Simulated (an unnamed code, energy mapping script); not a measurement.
**CrI2 monolayer: J from the energies of magnetic orders**

How strongly do the moments of CrI2 monolayer couple under LDA+U (2.45 eV)? The plan is to run several orders and fit a Heisenberg model.

Method: LDA with U = 2.45 eV on Cr d, ortho-atomic projectors; plane waves, U on orthogonalised atomic orbitals unless named otherwise, collinear spin, no spin–orbit coupling, in the unnamed code.

Most raw output is cut from this account.

### 1. The starting structure

The cell holds 3 atoms: 1 Cr and 2 I. Cell: a = 4.403 Å, b = 3.947 Å, c = 18.266 Å, α = 90.0°, β = 90.0°, γ = 116.6°. It derives from CrI2. one layer cut from the bulk crystal, unrelaxed, 15 A of vacuum. Vacuum lies along c.

As a file:

```cif
data_structure
_symmetry_space_group_name_H-M 'P 1'
_symmetry_Int_Tables_number 1
_cell_length_a 4.4025
_cell_length_b 3.9470
_cell_length_c 18.2658
_cell_angle_alpha 90.000
_cell_angle_beta 90.000
_cell_angle_gamma 116.632
_cell_volume 283.72
loop_
_atom_site_label
_atom_site_type_symbol
_atom_site_fract_x
_atom_site_fract_y
_atom_site_fract_z
_atom_site_occupancy
Cr1 Cr 0.00000 0.00000 0.50000 1
I2 I 0.25028 0.62514 0.41060 1
I3 I 0.74972 0.37486 0.58940 1
```

The cell comes from a database of computed structures, and need not be the one that the compound takes in experiment.

The U corrects the self-interaction that lets semilocal functionals spread d and f electrons too far. Its value here is typed, not computed.

### 2. Probe run

One run in the crystal's own cell, under PBEsol with U = 3.85 eV on Cr d, ortho-atomic projectors, shows which elements keep a moment. Transition or f elements with 0.3 μB or more enter the spin model; moments induced on other atoms do not.

Input file input.yaml:

```yaml
crystal:
  lattice:
    - [4.402546923, 5.8e-08, 0.0]
    - [-1.769264923, 3.528207039, 0.0]
    - [0.0, 0.0, 18.26583]
  atoms:
    - { symbol: Cr, position: [0.0, 0.0, 0.5], spin: 3.0 }
    - { symbol: I, position: [0.250276, 0.625138, 0.410603] }
    - { symbol: I, position: [0.749724, 0.374862, 0.589397] }
magnetization:
  spin_polarized: true
kpoints:
  mp_grid: { grid: [7, 7, 1] }
hamiltonian:
  xc: pbesol
  hubbard:
    sites: [{ species: Cr, l: d, u_eff: 3.85 }]
    projectors: ortho-atomic
scf:
  occupations: { method: fermi_dirac, width: 0.05 }
output:
  eigenvalues: true
```

Command:

```console
$ dft run input.yaml --threads 4 --pin off --max-ram 8192MiB --backend cpu --events-out ev --progress --plain --runs-dir out
```

It took 5.7 s on 4 threads of Arm Neoverse V2, shared host; peak memory 0.76 GiB.

Spin moment in the sphere by atom:

```tsv
atom	spin moment in the sphere (μB)
Cr1	3.79
I2	-0.09
I3	-0.09
```

The run ends ferromagnetic; Cr carries the moments.

### 3. A run to fix the orbital filling

A corrected shell can settle in several orbital fillings. One parallel run, with an occupation width a fifth wider than the orders use, therefore is to supply the occupation matrices. All orders start from them.

input.yaml, the sections that differ from step 2:

```yaml
hamiltonian:
  xc: lda
  hubbard:
    sites: [{ species: Cr, l: d, u_eff: 2.45 }]
    projectors: ortho-atomic
scf:
  occupations: { method: fermi_dirac, width: 0.036 }
# crystal, magnetization, kpoints, output: as in step 2
```

The job ended after 7 s (4 threads; peak memory 0.7 GiB).

Read from the output:

| Quantity | Value |
| --- | --- |
| final state | ferromagnetic |
| electrons in the corrected shells | 4.784 e |
| largest moment | 3.72 μB |

### 4. Order 1: parallel, cell A of 6 atoms

The parallel order is the zero of energy for this cell and mesh.

Input file input.yaml:

```yaml
crystal:
  lattice:
    - [4.402546923, 5.8e-08, 0.0]
    - [-3.538529846, 7.056414078, 0.0]
    - [0.0, 0.0, 18.26583]
  atoms:
    - { symbol: Cr, position: [0.0, 0.0, 0.5], spin: 3.0 }
    - { symbol: Cr, position: [0.0, 0.5, 0.5], spin: 3.0 }
    - { symbol: I, position: [0.250276, 0.312569, 0.410603] }
    - { symbol: I, position: [0.250276, 0.812569, 0.410603] }
    - { symbol: I, position: [0.749724, 0.187431, 0.589397] }
    - { symbol: I, position: [0.749724, 0.687431, 0.589397] }
magnetization:
  spin_polarized: true
kpoints:
  mp_grid: { grid: [7, 4, 1] }
hamiltonian:
  xc: lda
  hubbard:
    sites:
      - { species: Cr, l: d, u_eff: 2.45 }
      - { site: 0, l: d, u_eff: 2.45, starting_ns: [{ spin: up, occupation_matrix: cr1_major }, { spin: down, occupation_matrix: cr1_minor }] }
      - { site: 1, l: d, u_eff: 2.45, starting_ns: [{ spin: up, occupation_matrix: cr1_major }, { spin: down, occupation_matrix: cr1_minor }] }
    projectors: ortho-atomic
    occupation_matrices:
      cr1_major:
        matrix:
          - [0.994, -0.001, -0.001, 0.0, 0.0]
          - [-0.001, 0.909, 0.158, -0.083, 0.067]
          - [-0.001, 0.158, 0.673, 0.172, -0.126]
          - [0.0, -0.083, 0.172, 0.902, 0.066]
          - [0.0, 0.067, -0.126, 0.066, 0.941]
      cr1_minor:
        matrix:
          - [0.036, 0.006, 0.003, 0.002, 0.002]
          - [0.006, 0.071, -0.039, 0.018, -0.028]
          - [0.003, -0.039, 0.129, -0.054, 0.033]
          - [0.002, 0.018, -0.054, 0.067, -0.012]
          - [0.002, -0.028, 0.033, -0.012, 0.06]
scf:
  occupations: { method: fermi_dirac, width: 0.03 }
output:
  eigenvalues: true
  write_density: true
  write_potential: true
  elf: true
  volumetric_format: npy
```

Wall time 36 s (4 threads); peak memory 1.9 GiB; 2.3 min of CPU time.

Spin moment in the sphere by atom:

```tsv
atom	spin moment in the sphere (μB)
Cr1	3.72
Cr2	3.72
I3	-0.06
I4	-0.06
I5	-0.06
I6	-0.06
```

The run ends ferromagnetic.

Spin density in the cb plane at fractional x = 0.000, with atoms of Cr within 0.2 Å of it.

Ten even steps from '0' (0.0 e/Å³) to '9' (4.6 e/Å³), each cell a mean:
```
00000000000000000000146200000000000000000000
00000000000000000000001000000000000000000000
00000000000000000000000000000000000000000000
00000000000000000000000000000000000000000000
00000000000000000000000000000000000000000000
00000000000000000000000000000000000000000000
00000000000000000000000000000000000000000000
00000000000000000000001000000000000000000000
00000000000000000000046200000000000000000000
00000000000000000000169300000000000000000000
00000000000000000000023100000000000000000000
00000000000000000000000000000000000000000000
00000000000000000000000000000000000000000000
00000000000000000000000000000000000000000000
00000000000000000000000000000000000000000000
00000000000000000000000000000000000000000000
00000000000000000000000000000000000000000000
00000000000000000000023000000000000000000000
00000000000000000000169300000000000000000000
```
Columns run along c (18.3 Å), rows up along b (7.9 Å). Atoms in or near the plane, at fractional coordinates: Cr at (0.50, 0.00), Cr at (0.50, 0.50).

ELF in the cb plane at fractional x = 0.000, with atoms of Cr within 0.2 Å of it. It is the smooth field of the valence electrons, not physical close to the nuclei.

Ten even steps from '0' (0.00) to '9' (0.92), each cell a mean:
```
00000000000000001121389621110000000000000000
00000000000000134553135224554210000000000000
00000000000002467777411267777531000000000000
00000000000014688777621477788752000000000000
00000000000024788766621466788863100000000000
00000000000014688777621477788752000000000000
00000000000002467777411267777531000000000000
00000000000000134553135224554210000000000000
00000000000000001121389621110000000000000000
00000000000000000011599721100000000000000000
00000000000000012332267412322100000000000000
00000000000001356775222146766420000000000000
00000000000013578877521377788642000000000000
00000000000024788777621476788753100000000000
00000000000024788777621476788753100000000000
00000000000013678877521377788742000000000000
00000000000001356775222146776420000000000000
00000000000000012332267413332100000000000000
00000000000000000011599721100000000000000000
```
Columns run along c (18.3 Å), rows up along b (7.9 Å). Atoms in or near the plane, at fractional coordinates: Cr at (0.50, 0.00), Cr at (0.50, 0.50).

### 5. Compensated +− start in cell A (6 atoms)

This order reverses 2 of the 2 neighbours at 3.95 Å, 2 of the 4 neighbours at 4.40 Å and 2 of the 4 neighbours at 7.11 Å, counted for an average magnetic atom.

Changes to input.yaml since step 4:

```diff
@@ -7,3 +7,3 @@
     - { symbol: Cr, position: [0.0, 0.0, 0.5], spin: 3.0 }
-    - { symbol: Cr, position: [0.0, 0.5, 0.5], spin: 3.0 }
+    - { symbol: Cr, position: [0.0, 0.5, 0.5], spin: -3.0 }
     - { symbol: I, position: [0.250276, 0.312569, 0.410603] }
@@ -22,3 +22,3 @@
       - { site: 0, l: d, u_eff: 2.45, starting_ns: [{ spin: up, occupation_matrix: cr1_major }, { spin: down, occupation_matrix: cr1_minor }] }
-      - { site: 1, l: d, u_eff: 2.45, starting_ns: [{ spin: up, occupation_matrix: cr1_major }, { spin: down, occupation_matrix: cr1_minor }] }
+      - { site: 1, l: d, u_eff: 2.45, starting_ns: [{ spin: up, occupation_matrix: cr1_minor }, { spin: down, occupation_matrix: cr1_major }] }
     projectors: ortho-atomic
```

The job ended after 16 s (4 threads; peak memory 1.9 GiB; 60 s of CPU time).

Spin moment in the sphere by atom:

```tsv
atom	spin moment in the sphere (μB)
Cr1	3.70
Cr2	-3.70
I3	-0.01
I4	0.01
I5	0.01
I6	-0.01
```

The run ends antiferromagnetic, 0.76 meV a magnetic atom above the parallel order of its cell.

Spin density in the cb plane at fractional x = 0.000, with atoms of Cr within 0.2 Å of it.

Ten even steps from '0' (-4.6 e/Å³) to '9' (4.5 e/Å³), each cell a mean:
```
55555555555555555555578655555555555555555555
55555555555555555555555555555555555555555555
55555555555555555555555555555555555555555555
55555555555555555555555555555555555555555555
55555555555555555555555555555555555555555555
55555555555555555555555555555555555555555555
55555555555555555555444455555555555555555555
55555555555555555554444445555555555555555555
55555555555555555554421344555555555555555555
55555555555555555544410344555555555555555555
55555555555555555554433444555555555555555555
55555555555555555555444445555555555555555555
55555555555555555555544455555555555555555555
55555555555555555555555555555555555555555555
55555555555555555555555555555555555555555555
55555555555555555555555555555555555555555555
55555555555555555555555555555555555555555555
55555555555555555555566555555555555555555555
55555555555555555555589655555555555555555555
```
Columns run along c (18.3 Å), rows up along b (7.9 Å). Atoms in or near the plane, at fractional coordinates: Cr at (0.50, 0.00), Cr at (0.50, 0.50).

ELF in the cb plane at fractional x = 0.000, with atoms of Cr within 0.2 Å of it. It is the smooth field of the valence electrons, not physical close to the nuclei.

Ten even steps from '0' (0.00) to '9' (0.92), each cell a mean:
```
00000000000000001121389621110000000000000000
00000000000000134553135224554210000000000000
00000000000002467777411267777531000000000000
00000000000014688777621477788752000000000000
00000000000024788766621466788853100000000000
00000000000014688777621477788752000000000000
00000000000002467777411267777531000000000000
00000000000000134553135224554210000000000000
00000000000000001121389621110000000000000000
00000000000000000011599721100000000000000000
00000000000000012332267412322100000000000000
00000000000001356775222146766420000000000000
00000000000013578877521377788642000000000000
00000000000024788777621477788753100000000000
00000000000024788777621476788753100000000000
00000000000013578877521377788642000000000000
00000000000001356775222146776420000000000000
00000000000000012332267413332100000000000000
00000000000000000011599721100000000000000000
```
Columns run along c (18.3 Å), rows up along b (7.9 Å). Atoms in or near the plane, at fractional coordinates: Cr at (0.50, 0.00), Cr at (0.50, 0.50).

### 6. Run 3 (parallel; cell B, 6 atoms)

The parallel order again, as the reference for this cell.

This run holds the same structure in another cell (a 4.403 → 8.805 Å, b 7.894 → 3.947 Å).

Input file input.yaml:

```yaml
crystal:
  lattice:
    - [8.805093846, 1.16e-07, 0.0]
    - [-1.769264923, 3.528207039, 0.0]
    - [0.0, 0.0, 18.26583]
  atoms:
    - { symbol: Cr, position: [0.0, 0.0, 0.5], spin: 3.0 }
    - { symbol: Cr, position: [0.5, 0.0, 0.5], spin: 3.0 }
    - { symbol: I, position: [0.125138, 0.625138, 0.410603] }
    - { symbol: I, position: [0.625138, 0.625138, 0.410603] }
    - { symbol: I, position: [0.374862, 0.374862, 0.589397] }
    - { symbol: I, position: [0.874862, 0.374862, 0.589397] }
magnetization:
  spin_polarized: true
kpoints:
  mp_grid: { grid: [4, 8, 1] }
hamiltonian:
  xc: lda
  hubbard:
    sites:
      - { species: Cr, l: d, u_eff: 2.45 }
      - { site: 0, l: d, u_eff: 2.45, starting_ns: [{ spin: up, occupation_matrix: cr1_major }, { spin: down, occupation_matrix: cr1_minor }] }
      - { site: 1, l: d, u_eff: 2.45, starting_ns: [{ spin: up, occupation_matrix: cr1_major }, { spin: down, occupation_matrix: cr1_minor }] }
    projectors: ortho-atomic
    occupation_matrices:
      cr1_major:
        matrix:
          - [0.994, -0.001, -0.001, 0.0, 0.0]
          - [-0.001, 0.909, 0.158, -0.083, 0.067]
          - [-0.001, 0.158, 0.673, 0.172, -0.126]
          - [0.0, -0.083, 0.172, 0.902, 0.066]
          - [0.0, 0.067, -0.126, 0.066, 0.941]
      cr1_minor:
        matrix:
          - [0.036, 0.006, 0.003, 0.002, 0.002]
          - [0.006, 0.071, -0.039, 0.018, -0.028]
          - [0.003, -0.039, 0.129, -0.054, 0.033]
          - [0.002, 0.018, -0.054, 0.067, -0.012]
          - [0.002, -0.028, 0.033, -0.012, 0.06]
scf:
  occupations: { method: fermi_dirac, width: 0.03 }
output:
  eigenvalues: true
```

Run time: 40 s. Hardware: 4 threads; peak memory 1.7 GiB; 2.5 min of CPU time.

The run ends ferromagnetic. For each magnetic atom its energy differs from the parallel run of the first cell by 0.00 meV, an error that one common reference would have brought in.

### 7. Order 4: compensated +−, cell B of 6 atoms

This order reverses 0 of the 2 neighbours at 3.95 Å, 4 of the 4 neighbours at 4.40 Å and 4 of the 4 neighbours at 7.11 Å, counted for an average magnetic atom.

Changes to input.yaml since step 6:

```diff
@@ -7,3 +7,3 @@
     - { symbol: Cr, position: [0.0, 0.0, 0.5], spin: 3.0 }
-    - { symbol: Cr, position: [0.5, 0.0, 0.5], spin: 3.0 }
+    - { symbol: Cr, position: [0.5, 0.0, 0.5], spin: -3.0 }
     - { symbol: I, position: [0.125138, 0.625138, 0.410603] }
@@ -22,3 +22,3 @@
       - { site: 0, l: d, u_eff: 2.45, starting_ns: [{ spin: up, occupation_matrix: cr1_major }, { spin: down, occupation_matrix: cr1_minor }] }
-      - { site: 1, l: d, u_eff: 2.45, starting_ns: [{ spin: up, occupation_matrix: cr1_major }, { spin: down, occupation_matrix: cr1_minor }] }
+      - { site: 1, l: d, u_eff: 2.45, starting_ns: [{ spin: up, occupation_matrix: cr1_minor }, { spin: down, occupation_matrix: cr1_major }] }
     projectors: ortho-atomic
```

The job ended after 18 s (4 threads; peak memory 1.7 GiB).

The run ends antiferromagnetic, 5.37 meV a magnetic atom below the parallel order of its cell.

### 8. Run 5 (parallel; cell C, 9 atoms)

Input file input.yaml:

```yaml
crystal:
  lattice:
    - [4.402546923, 5.8e-08, 0.0]
    - [-5.307794769, 10.584621117, 0.0]
    - [0.0, 0.0, 18.26583]
  atoms:
    - { symbol: Cr, position: [0.0, 0.0, 0.5], spin: 3.0 }
    - { symbol: Cr, position: [0.0, 0.333333333, 0.5], spin: 3.0 }
    - { symbol: Cr, position: [0.0, 0.666666667, 0.5], spin: 3.0 }
    - { symbol: I, position: [0.250276, 0.208379333, 0.410603] }
    - { symbol: I, position: [0.250276, 0.541712667, 0.410603] }
    - { symbol: I, position: [0.250276, 0.875046, 0.410603] }
    - { symbol: I, position: [0.749724, 0.124954, 0.589397] }
    - { symbol: I, position: [0.749724, 0.458287333, 0.589397] }
    - { symbol: I, position: [0.749724, 0.791620667, 0.589397] }
magnetization:
  spin_polarized: true
kpoints:
  mp_grid: { grid: [7, 3, 1] }
hamiltonian:
  xc: lda
  hubbard:
    sites:
      - { species: Cr, l: d, u_eff: 2.45 }
      - { site: 0, l: d, u_eff: 2.45, starting_ns: [{ spin: up, occupation_matrix: cr1_major }, { spin: down, occupation_matrix: cr1_minor }] }
      - { site: 1, l: d, u_eff: 2.45, starting_ns: [{ spin: up, occupation_matrix: cr1_major }, { spin: down, occupation_matrix: cr1_minor }] }
      - { site: 2, l: d, u_eff: 2.45, starting_ns: [{ spin: up, occupation_matrix: cr1_major }, { spin: down, occupation_matrix: cr1_minor }] }
    projectors: ortho-atomic
    occupation_matrices:
      cr1_major:
        matrix:
          - [0.994, -0.001, -0.001, 0.0, 0.0]
          - [-0.001, 0.909, 0.158, -0.083, 0.067]
          - [-0.001, 0.158, 0.673, 0.172, -0.126]
          - [0.0, -0.083, 0.172, 0.902, 0.066]
          - [0.0, 0.067, -0.126, 0.066, 0.941]
      cr1_minor:
        matrix:
          - [0.036, 0.006, 0.003, 0.002, 0.002]
          - [0.006, 0.071, -0.039, 0.018, -0.028]
          - [0.003, -0.039, 0.129, -0.054, 0.033]
          - [0.002, 0.018, -0.054, 0.067, -0.012]
          - [0.002, -0.028, 0.033, -0.012, 0.06]
scf:
  occupations: { method: fermi_dirac, width: 0.03 }
output:
  eigenvalues: true
```

It took 53 s on 4 threads; peak memory 2.6 GiB; 3.4 min of CPU time.

The run ends ferromagnetic. For each magnetic atom its energy differs from the parallel run of the first cell by -0.03 meV, an error that one common reference would have brought in.

### 9. Run 6 (uncompensated ++−; cell C, 9 atoms)

This order reverses 1.33 of the 2 neighbours at 3.95 Å, 1.33 of the 4 neighbours at 4.40 Å and 2.67 of the 4 neighbours at 7.11 Å, counted for an average magnetic atom.

Changes to input.yaml since step 8:

```diff
@@ -8,3 +8,3 @@
     - { symbol: Cr, position: [0.0, 0.333333333, 0.5], spin: 3.0 }
-    - { symbol: Cr, position: [0.0, 0.666666667, 0.5], spin: 3.0 }
+    - { symbol: Cr, position: [0.0, 0.666666667, 0.5], spin: -3.0 }
     - { symbol: I, position: [0.250276, 0.208379333, 0.410603] }
@@ -26,3 +26,3 @@
       - { site: 1, l: d, u_eff: 2.45, starting_ns: [{ spin: up, occupation_matrix: cr1_major }, { spin: down, occupation_matrix: cr1_minor }] }
-      - { site: 2, l: d, u_eff: 2.45, starting_ns: [{ spin: up, occupation_matrix: cr1_major }, { spin: down, occupation_matrix: cr1_minor }] }
+      - { site: 2, l: d, u_eff: 2.45, starting_ns: [{ spin: up, occupation_matrix: cr1_minor }, { spin: down, occupation_matrix: cr1_major }] }
     projectors: ortho-atomic
```

The job ended after 61 s (4 threads; peak memory 2.7 GiB).

The run ends ferrimagnetic, 1.61 meV a magnetic atom below the parallel order of its cell.

(Continued in part 2 of 2.)

[Logs and program files are shortened in this print: banners, set-up blocks, solver, clock and traceback lines can be left out without a mark of their own.]

[Logs are printed without paths, hosts, clocks, repeated set-up lines and the standing remarks that a program may print on its own settings, such as how far it seeks lower states.]

[Hosts, paths, dates, database ids (printed as entryN), source tags and the programs' standing remarks are cut or masked in the printed files.]

[Where a cell is said to come from a database of computed structures, the database is the Materials Project.]
